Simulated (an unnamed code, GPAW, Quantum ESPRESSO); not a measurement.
# The (111) face of rock-salt SnSe (slab Sn5Se6): surface electronic structure, part 6 of 9

Aim: the bands that angle-resolved photoemission would see on the (111) face of rock-salt SnSe (slab Sn5Se6), and the vacuum level.

unnamed code, Quantum ESPRESSO 7.5 and GPAW 26.7.0; DFT, LDA, plane-wave PAW, default files, scalar-relativistic (the session's first sound run).

So far, work function, upper face (eV): step 3 (relaxing the atoms, LDA) 5.69; step 4 (bands by layer, LDA) 5.69; step 5 (with spin–orbit coupling, LDA spin-orbit) 5.67; step 6 (core levels by total-energy differences, LDA) 5.69; step 8 (Quantum ESPRESSO: planar potential) 5.69.

## (10) Quantum ESPRESSO: bands

Level of this step: DFT, LDA, plane waves, ultrasoft GBRV pseudopotentials, scalar-relativistic (Quantum ESPRESSO).

The bands are solved at chosen points on the fixed potential, and their plane-wave coefficients give each state's share by layer.

Input file bands.in:

```
&control
  calculation = 'bands'
  prefix = 'pes'
  outdir = './tmp'
  pseudo_dir = './pp'
  verbosity = 'high'
/
&system
  ibrav = 0
  nat = 11
  ntyp = 2
  ecutwfc = 40.0
  ecutrho = 200.0
  occupations = 'smearing'
  nbnd = 70
  smearing = 'fd'
  degauss = 0.00367
/
&electrons
  conv_thr = 6.6e-08
  mixing_beta = 0.3
  electron_maxstep = 120
  mixing_mode = 'local-TF'
  diago_full_acc = .true.
/
ATOMIC_SPECIES
Se 78.9710 se_lda_v1.uspp.F.UPF
Sn 118.7100 sn_lda_v1.4.uspp.F.UPF
CELL_PARAMETERS angstrom
 4.256782823 -0.000000000 0.000000000
 2.128391411 3.686482063 0.000000000
 0.000000000 0.000000000 30.378243103
ATOMIC_POSITIONS crystal
Se 0.666666667 0.666666667 0.766574926
Sn 0.333333333 0.333333333 0.724230135
Se 0.000000000 -0.000000000 0.662090930
Sn 0.666666667 0.666666667 0.614412430
Se 0.333333333 0.333333333 0.557206215
Sn 0.000000000 0.000000000 0.500000000
Se 0.666666667 0.666666667 0.442793785
Sn 0.333333333 0.333333333 0.385587570
Se 0.000000000 0.000000000 0.337909070
Sn 0.666666667 0.666666667 0.275769865
Se 0.333333333 0.333333333 0.233425074
K_POINTS crystal
38
 -0.33333333 0.33333333 0.00000000 1
 -0.37500000 0.31250000 0.00000000 1
 -0.41666667 0.29166667 0.00000000 1
 -0.45833333 0.27083333 0.00000000 1
 0.50000000 0.25000000 0.00000000 1
 0.45833333 0.22916667 0.00000000 1
 ! [... 30 more points ...]
 -0.37500000 0.25000000 0.00000000 1
 -0.35416667 0.29166667 0.00000000 1
```

Started as:

```sh
$ OMP_NUM_THREADS=1 mpirun -n 4 pw.x -nk 4 -in bands.in > bands.out
```

The log of the run:

```text
[banner, memory and clock lines left out]
Program PWSCF v.7.5 starts

          URL

     Atomic positions and unit cell read from directory:
     ./tmp/pes.save/

     Message from routine setup:
     using ibrav=0 with symmetry is DISCOURAGED, use correct ibrav instead

     G-vector sticks info

     bravais-lattice index     =            0
     lattice parameter (alat)  =       8.0442  a.u.
     unit-cell volume          =    3217.0134 (a.u.)^3
     number of atoms/cell      =           11
     number of atomic types    =            2
     number of electrons       =       106.00
     number of Kohn-Sham states=           70
     kinetic-energy cutoff     =      40.0000  Ry
     charge density cutoff     =     200.0000  Ry
     Exchange-correlation=  SLA  PZ   NOGX NOGC
                           (   1   1   0   0   0   0   0)

     celldm(1)=   8.044154  celldm(2)=   0.000000  celldm(3)=   0.000000
     celldm(4)=   0.000000  celldm(5)=   0.000000  celldm(6)=   0.000000

     crystal axes: (cart. coord. in units of alat)
               a(1) = (   1.000000  -0.000000   0.000000 )
               a(2) = (   0.500000   0.866025   0.000000 )
               a(3) = (   0.000000   0.000000   7.136432 )

     reciprocal axes: (cart. coord. in units 2 pi/alat)
               b(1) = (  1.000000 -0.577350  0.000000 )
               b(2) = (  0.000000  1.154701 -0.000000 )
               b(3) = ( -0.000000  0.000000  0.140126 )

     PseudoPot. # 1 for Se read from file:
     ./pp/se_lda_v1.uspp.F.UPF
     Pseudo is Ultrasoft + core correction, Zval =  6.0
     Generated by new atomic code, or converted to UPF format
     Using radial grid of  877 points,  6 beta functions with:
                l(1) =   0
                l(2) =   0
                l(3) =   1
                l(4) =   1
                l(5) =   2
                l(6) =   2
     Q(r) pseudized with  8 coefficients,  rinner =    1.300   1.300   1.300
                                                       1.300   1.300

     PseudoPot. # 2 for Sn read from file:
     ./pp/sn_lda_v1.4.uspp.F.UPF
     Pseudo is Ultrasoft + core correction, Zval = 14.0
     Generated by new atomic code, or converted to UPF format
     Using radial grid of  891 points,  6 beta functions with:
                l(1) =   0
                l(2) =   0
                l(3) =   1
                l(4) =   1
                l(5) =   2
                l(6) =   2
     Q(r) pseudized with  8 coefficients,  rinner =    1.350   1.350   1.350
                                                       1.350   1.350

     atomic species   valence    mass     pseudopotential
     Se                6.00    78.97100     Se( 1.00)
     Sn               14.00   118.71000     Sn( 1.00)

     12 Sym. Ops., with inversion, found

                                    s                        frac. trans.

      isym =  1     identity

 cryst.   s( 1) = (     1          0          0      )
                  (     0          1          0      )
                  (     0          0          1      )

 cart.    s( 1) = (  1.0000000 -0.0000000  0.0000000 )
                  (  0.0000000  1.0000000  0.0000000 )
                  (  0.0000000  0.0000000  1.0000000 )

      isym =  2     180 deg rotation - cart. axis [1,0,0]

 cryst.   s( 2) = (     1          0          0      )
                  (     1         -1          0      )
                  (     0          0         -1      )

 cart.    s( 2) = (  1.0000000  0.0000000  0.0000000 )
                  (  0.0000000 -1.0000000  0.0000000 )
                  (  0.0000000  0.0000000 -1.0000000 )

      isym =  3     120 deg rotation - cryst. axis [0,0,1]

 cryst.   s( 3) = (    -1          1          0      )
                  (    -1          0          0      )
                  (     0          0          1      )

 cart.    s( 3) = ( -0.5000000 -0.8660254  0.0000000 )
                  (  0.8660254 -0.5000000  0.0000000 )
                  (  0.0000000  0.0000000  1.0000000 )

      isym =  4     120 deg rotation - cryst. axis [0,0,-1]

 cryst.   s( 4) = (     0         -1          0      )
                  (     1         -1          0      )
                  (     0          0          1      )

 cart.    s( 4) = ( -0.5000000  0.8660254  0.0000000 )
                  ( -0.8660254 -0.5000000  0.0000000 )
                  (  0.0000000  0.0000000  1.0000000 )

      isym =  5     180 deg rotation - cryst. axis [0,1,0]

 cryst.   s( 5) = (     0         -1          0      )
[...]
cart.    s( 5) = ( -0.5000000 -0.8660254  0.0000000 )
[...]
isym =  6     180 deg rotation - cryst. axis [1,1,0]

 cryst.   s( 6) = (    -1          1          0      )
[...]
cart.    s( 6) = ( -0.5000000  0.8660254  0.0000000 )
[...]
isym =  7     inversion

 cryst.   s( 7) = (    -1          0          0      )
[...]
cart.    s( 7) = ( -1.0000000  0.0000000  0.0000000 )
[...]
isym =  8     inv. 180 deg rotation - cart. axis [1,0,0]

 cryst.   s( 8) = (    -1          0          0      )
[...]
cart.    s( 8) = ( -1.0000000 -0.0000000  0.0000000 )
[...]
isym =  9     inv. 120 deg rotation - cryst. axis [0,0,1]

 cryst.   s( 9) = (     1         -1          0      )
[...]
cart.    s( 9) = (  0.5000000  0.8660254  0.0000000 )
[...]
isym = 10     inv. 120 deg rotation - cryst. axis [0,0,-1]

 cryst.   s(10) = (     0          1          0      )
[...]
cart.    s(10) = (  0.5000000 -0.8660254  0.0000000 )
[...]
isym = 11     inv. 180 deg rotation - cryst. axis [0,1,0]

 cryst.   s(11) = (     0          1          0      )
                  (     1          0          0      )
                  (     0          0          1      )

 cart.    s(11) = (  0.5000000  0.8660254  0.0000000 )
                  (  0.8660254 -0.5000000  0.0000000 )
                  (  0.0000000  0.0000000  1.0000000 )

      isym = 12     inv. 180 deg rotation - cryst. axis [1,1,0]

 cryst.   s(12) = (     1         -1          0      )
                  (     0         -1          0      )
                  (     0          0          1      )

 cart.    s(12) = (  0.5000000 -0.8660254  0.0000000 )
                  ( -0.8660254 -0.5000000  0.0000000 )
                  (  0.0000000  0.0000000  1.0000000 )

   Cartesian axes

     site n.     atom                  positions (alat units)
         1        Se     tau(   1) = (   1.0000000   0.5773503   5.4706102  )
[...]

     The potential is recalculated from file :
     ./tmp/pes.save/charge-density

     negative rho (up, down):  4.080E-04 0.000E+00
     Starting wfcs are   69 randomized atomic wfcs +    1 random wfcs

     Band Structure Calculation
     Davidson diagonalization with overlap

     Computing kpt #:     1  of    10 on this pool
     c_bands:  1 eigenvalues not converged

     Computing kpt #:     2  of    10 on this pool
     c_bands:  1 eigenvalues not converged

     Computing kpt #:     3  of    10 on this pool

     Computing kpt #:     4  of    10 on this pool

     Computing kpt #:     5  of    10 on this pool

     Computing kpt #:     6  of    10 on this pool

     Computing kpt #:     7  of    10 on this pool

     Computing kpt #:     8  of    10 on this pool

     Computing kpt #:     9  of    10 on this pool

     Computing kpt #:    10  of    10 on this pool

     ethr =  6.23E-11,  avg # of iterations = 91.3

     End of band structure calculation

          k =-0.3333 0.5774 0.0000 ( 13740 PWs)   bands (ev):

   -18.9880 -18.9880 -18.9704 -18.9704 -18.9650 -18.9494 -18.9488 -18.9408
   -18.9408 -18.9153 -18.9153 -18.9143 -18.9137 -18.9136 -18.9136 -18.8149
   -18.8149 -18.8022 -18.8022 -18.7770 -18.7770 -18.7721 -18.7721 -18.7702
   -18.7702 -10.3765 -10.3763 -10.2712 -10.2712  -9.8808  -9.8808  -5.1952
    -5.1952  -5.0274  -5.0274  -4.9236  -2.2740  -2.2424  -2.2424  -1.9460
    -1.7749  -1.7749  -1.4505  -0.5453  -0.5453  -0.3658   0.2241   0.2241
     0.3002   1.5955   1.7036   1.7036   2.2529   2.2529   4.6898   4.7697
     4.7697   5.5966   5.9491   5.9491   6.3012   6.5356   6.5356   6.9506
     6.9506   7.6582   7.6582   7.6669   7.8487   8.7388

          k =-0.3750 0.5774 0.0000 ( 13750 PWs)   bands (ev):

   -18.9895 -18.9865 -18.9714 -18.9696 -18.9649 -18.9497 -18.9490 -18.9405
   -18.9404 -18.9157 -18.9156 -18.9151 -18.9147 -18.9125 -18.9122 -18.8150
   -18.8150 -18.8020 -18.8020 -18.7772 -18.7772 -18.7726 -18.7726 -18.7696
   -18.7696 -10.3928 -10.3899 -10.2870 -10.2511  -9.8848  -9.8848  -5.2140
    -5.2054  -5.0168  -5.0003  -4.8929  -2.3276  -2.3104  -2.0850  -1.9166
    -1.8848  -1.6458  -1.3897  -0.7830  -0.3953  -0.2514   0.0498   0.2639
     0.4077   1.4768   1.6271   1.9135   2.1841   2.2862   4.6984   4.7253
     4.7451   5.6068   5.8528   5.9270   6.3030   6.4878   6.5527   6.8381
     7.0617   7.5316   7.6639   7.7526   7.8667   8.4673

          k =-0.4167 0.5774 0.0000 ( 13756 PWs)   bands (ev):

[...]
7.0821   7.4184   7.6556   7.7858   7.8931   8.2406

          k =-0.4583 0.5774 0.0000 ( 13758 PWs)   bands (ev):

[...]
7.0140   7.3507   7.5857   7.7774   7.8858   8.0910

          k = 0.5000 0.0000 0.0000 ( 13782 PWs)   bands (ev):

[...]
6.8755   7.3173   7.4451   7.7493   7.8052   7.9262

          k = 0.4583 0.0000 0.0000 ( 13792 PWs)   bands (ev):

[...]
6.7097   7.2752   7.2800   7.6461   7.7032   7.7739

          k = 0.4167-0.0000 0.0000 ( 13778 PWs)   bands (ev):

[...]
6.6208   7.1061   7.2174   7.4210   7.6251   7.6746

          k = 0.3750 0.0000 0.0000 ( 13768 PWs)   bands (ev):

[...]
6.6390   6.9452   7.1010   7.1492   7.4744   7.6303

          k = 0.3333 0.0000 0.0000 ( 13760 PWs)   bands (ev):

[...]
6.6251   6.7651   6.7922   7.0114   7.3070   7.5476

          k = 0.2917-0.0000 0.0000 ( 13724 PWs)   bands (ev):

[...]
6.4117   6.5650   6.6061   6.9257   7.1188   7.5189

          k = 0.2500 0.0000 0.0000 ( 13690 PWs)   bands (ev):

[...]
6.3433   6.4541   6.5357   6.8499   6.8515   7.5564

          k = 0.2083 0.0000 0.0000 ( 13664 PWs)   bands (ev):

[...]
6.1995   6.3576   6.4840   6.6010   6.7074   7.6142

          k = 0.1667-0.0000 0.0000 ( 13670 PWs)   bands (ev):

[...]
6.0850   6.2460   6.4205   6.4991   6.5383   7.6161

          k = 0.1250 0.0000 0.0000 ( 13674 PWs)   bands (ev):

[...]
5.9783   6.0380   6.4050   6.4492   6.4651   7.5643

          k = 0.0833 0.0000 0.0000 ( 13669 PWs)   bands (ev):

[...]
5.8091   5.9727   6.3782   6.3822   6.4998   7.5133

          k = 0.0417-0.0000 0.0000 ( 13641 PWs)   bands (ev):

[...]
5.8153   5.9593   6.3062   6.4427   6.5001   7.4787

          k = 0.0000 0.0000 0.0000 ( 13645 PWs)   bands (ev):

[...]
k = 0.0357-0.0206 0.0000 ( 13644 PWs)   bands (ev):

[...]
k = 0.0714-0.0412 0.0000 ( 13648 PWs)   bands (ev):

[...]
k = 0.1071-0.0619 0.0000 ( 13638 PWs)   bands (ev):

[...]
k = 0.1429-0.0825 0.0000 ( 13664 PWs)   bands (ev):

[...]
k = 0.1786-0.1031 0.0000 ( 13670 PWs)   bands (ev):

[...]
k = 0.2143-0.1237 0.0000 ( 13724 PWs)   bands (ev):

[...]
k = 0.2500-0.1443 0.0000 ( 13738 PWs)   bands (ev):

[...]
k = 0.2857-0.1650 0.0000 ( 13728 PWs)   bands (ev):

[...]
k = 0.3214-0.1856 0.0000 ( 13772 PWs)   bands (ev):

[...]
k = 0.3571-0.2062 0.0000 ( 13778 PWs)   bands (ev):

[...]
k = 0.3929-0.2268 0.0000 ( 13776 PWs)   bands (ev):

[...]
k = 0.4286-0.2474 0.0000 ( 13790 PWs)   bands (ev):

[...]
k = 0.4643-0.2681 0.0000 ( 13756 PWs)   bands (ev):

[...]
k = 0.5000-0.2887 0.0000 ( 13738 PWs)   bands (ev):

[...]
6.4541   7.2132   7.4989   7.9607   8.1071   8.1713

          k =-0.4792 0.3248 0.0000 ( 13748 PWs)   bands (ev):

[...]
6.5767   7.1919   7.3927   7.9068   8.1575   8.1729

          k =-0.4583 0.3608 0.0000 ( 13724 PWs)   bands (ev):

[...]
6.7735   7.1002   7.2490   7.7664   8.1116   8.2434

          k =-0.4375 0.3969 0.0000 ( 13754 PWs)   bands (ev):

[...]
6.9531   7.0343   7.1865   7.5903   8.0332   8.2273

          k =-0.4167 0.4330 0.0000 ( 13764 PWs)   bands (ev):

[...]
7.0385   7.1008   7.2638   7.4620   7.9336   8.1618

          k =-0.3958 0.4691 0.0000 ( 13750 PWs)   bands (ev):

[...]
6.9716   7.2074   7.4631   7.4989   7.8426   8.1042

          k =-0.3750 0.5052 0.0000 ( 13754 PWs)   bands (ev):

[...]
7.1309   7.3253   7.6204   7.6575   7.8833   8.0272

          k =-0.3542 0.5413 0.0000 ( 13746 PWs)   bands (ev):

   -18.9896 -18.9863 -18.9716 -18.9694 -18.9649 -18.9498 -18.9491 -18.9404
   -18.9404 -18.9164 -18.9160 -18.9142 -18.9141 -18.9126 -18.9125 -18.8151
   -18.8151 -18.8019 -18.8019 -18.7773 -18.7773 -18.7725 -18.7725 -18.7696
   -18.7696 -10.3888 -10.3879 -10.2865 -10.2536  -9.8844  -9.8844  -5.2438
    -5.2044  -4.9976  -4.9952  -4.8941  -2.4089  -2.1696  -2.1662  -1.9311
    -1.8031  -1.7198  -1.3613  -0.6803  -0.5916  -0.1598   0.1343   0.1616
     0.4240   1.4001   1.7934   1.8232   2.1374   2.3237   4.6881   4.7045
     4.7638   5.6181   5.7455   6.0609   6.2941   6.3766   6.6221   6.8615
     7.0846   7.5077   7.6792   7.7047   7.9038   8.2637

     XML data file, pseudopotentials, collected wavefunctions

```

A(k,E), total over k along the path and E. Zero: Fermi level.

Ten even steps from '_' (0.4 eV⁻¹) to '@' (10.4 eV⁻¹), each cell a mean:
```
--------::....------------------::::--==--------::::::::----
....::------::..::::--::--::----::------::::::::::::::::....
--::::::::----::::----------::::------::::::::::::::..::::--
__....::::::------::----------------::::::::::::....::::..__
__________......::::::::--::::::::......________....________
________________....::......::....______..........__________
______................................................______
::----::::::::::----------------::::................::--::::
--::::::::::::------::----------::::....__________....::::--
......::::--::::::::::------::::--::::::::::::::::::........
......::::::::::--++##%%@@@@##**++++++++========------::....
--------::::--++****##########**++======----======--::------
--::::::::--++========::....--==++==============------::::--
..::::--====------::__________..::------====----==------::..
::--------------..______________..::......::::----====--::::
====------::..______________________................::--==++
::::::....______________________________..............::::::
____________________............____________........________
________________..::..______....::..________________________
____________..::::................::::::..........__________
......::--====::..................::::::::::......::::::....
======----..............____..........::::..........::--====
```
Columns: k along the path (Å⁻¹) from 0 to 2.33; rows upwards: E (eV) from -7.7 to 3.7.

Peaks of A(k,E) at the labelled points: for each region the eleven nearest the zero at most, each over 6 % of that point's highest, and the highest may be left out; weight and spread sum the levels within three half widths or 0.3 eV, so near peaks share levels. Peaks of the spectral function, the first 40 of 90 rows:

| point | weight on | E (eV) | A (1/eV) | weight near the peak | rms spread of levels (eV) |
| --- | --- | --- | --- | --- | --- |
| K | total | -7.44 | 6.443 | 5 | 0.106 |
| K | total | -4.62 | 5.989 | 6 | 0.218 |
| K | total | -4.2 | 5.581 | 7 | 0.289 |
| K | total | -2.9 | 4.768 | 3 | 0.085 |
| K | total | -2.14 | 5.222 | 3 | 0.036 |
| K | total | -0.7 | 5.04 | 5 | 0.289 |
| K | total | -0.14 | 3.852 | 4 | 0.275 |
| K | total | 2.36 | 4.879 | 3 | 0.038 |
| K | total | 3.56 | 4.127 | 4 | 0.249 |
| K | top | -7.42 | 1.351 | 0.848 | 0.021 |
| K | top | -4.3 | 0.897 | 1.025 | 0.297 |
| K | top | -3.88 | 0.666 | 0.762 | 0.219 |
| K | top | -2.86 | 0.824 | 0.505 | 0.089 |
| K | top | -2.14 | 1.413 | 0.845 | 0.032 |
| K | top | -0.68 | 0.823 | 0.869 | 0.284 |
| K | top | -0.14 | 0.764 | 0.797 | 0.275 |
| K | top | 2.36 | 0.457 | 0.264 | 0.039 |
| K | top | 3.56 | 0.794 | 0.786 | 0.249 |
| K | middle | -7.32 | 1.643 | 1.141 | 0.101 |
| K | middle | -4.62 | 1.699 | 1.491 | 0.228 |
| K | middle | -4.16 | 1.28 | 1.831 | 0.32 |
| K | middle | -2.92 | 1.204 | 0.72 | 0.066 |
| K | middle | -2.14 | 0.925 | 0.507 | 0.035 |
| K | middle | -0.74 | 1.368 | 0.854 | 0.054 |
| K | middle | -0.14 | 0.712 | 0.711 | 0.274 |
| K | middle | 2.36 | 1.76 | 1.101 | 0.036 |
| K | middle | 3.58 | 0.9 | 1.029 | 0.267 |
| Γ | total | -6.92 | 1.935 | 1 | 0 |
| Γ | total | -6.24 | 1.951 | 1 | 0 |
| Γ | total | -5.42 | 2.15 | 2 | 0.198 |
| Γ | total | -5.06 | 2.113 | 2 | 0.198 |
| Γ | total | -1.7 | 11.59 | 13 | 0.229 |
| Γ | total | -1.06 | 4.134 | 6 | 0.448 |
| Γ | total | -0.42 | 4.856 | 5 | 0.316 |
| Γ | total | 1.46 | 5.201 | 5 | 0.27 |
| Γ | total | 2 | 4.858 | 5 | 0.299 |
| Γ | total | 2.74 | 4.577 | 4 | 0.28 |
| Γ | total | 3.56 | 4.269 | 4 | 0.299 |
| Γ | top | -6.92 | 0.314 | 0.163 | 0 |
| Γ | top | -6.24 | 0.441 | 0.238 | 0 |

Levels are drawn here with a half width of 0.2 eV, so heights of A(k,E) don't compare between steps with other widths.

[end of part 6 of 9]

[Logs are printed without paths, hosts, clocks, repeated set-up lines and the standing remarks that a program may print on its own settings, such as how far it seeks lower states.]

[Hosts, paths, dates, database ids (printed as entryN), source tags and the programs' standing remarks are cut or masked in the printed files.]

[Maps of the electrostatic potential energy from the unnamed code leave out the sawtooth potential of an applied field or a dipole correction, so their vacuum need not be flat; work functions include it.]
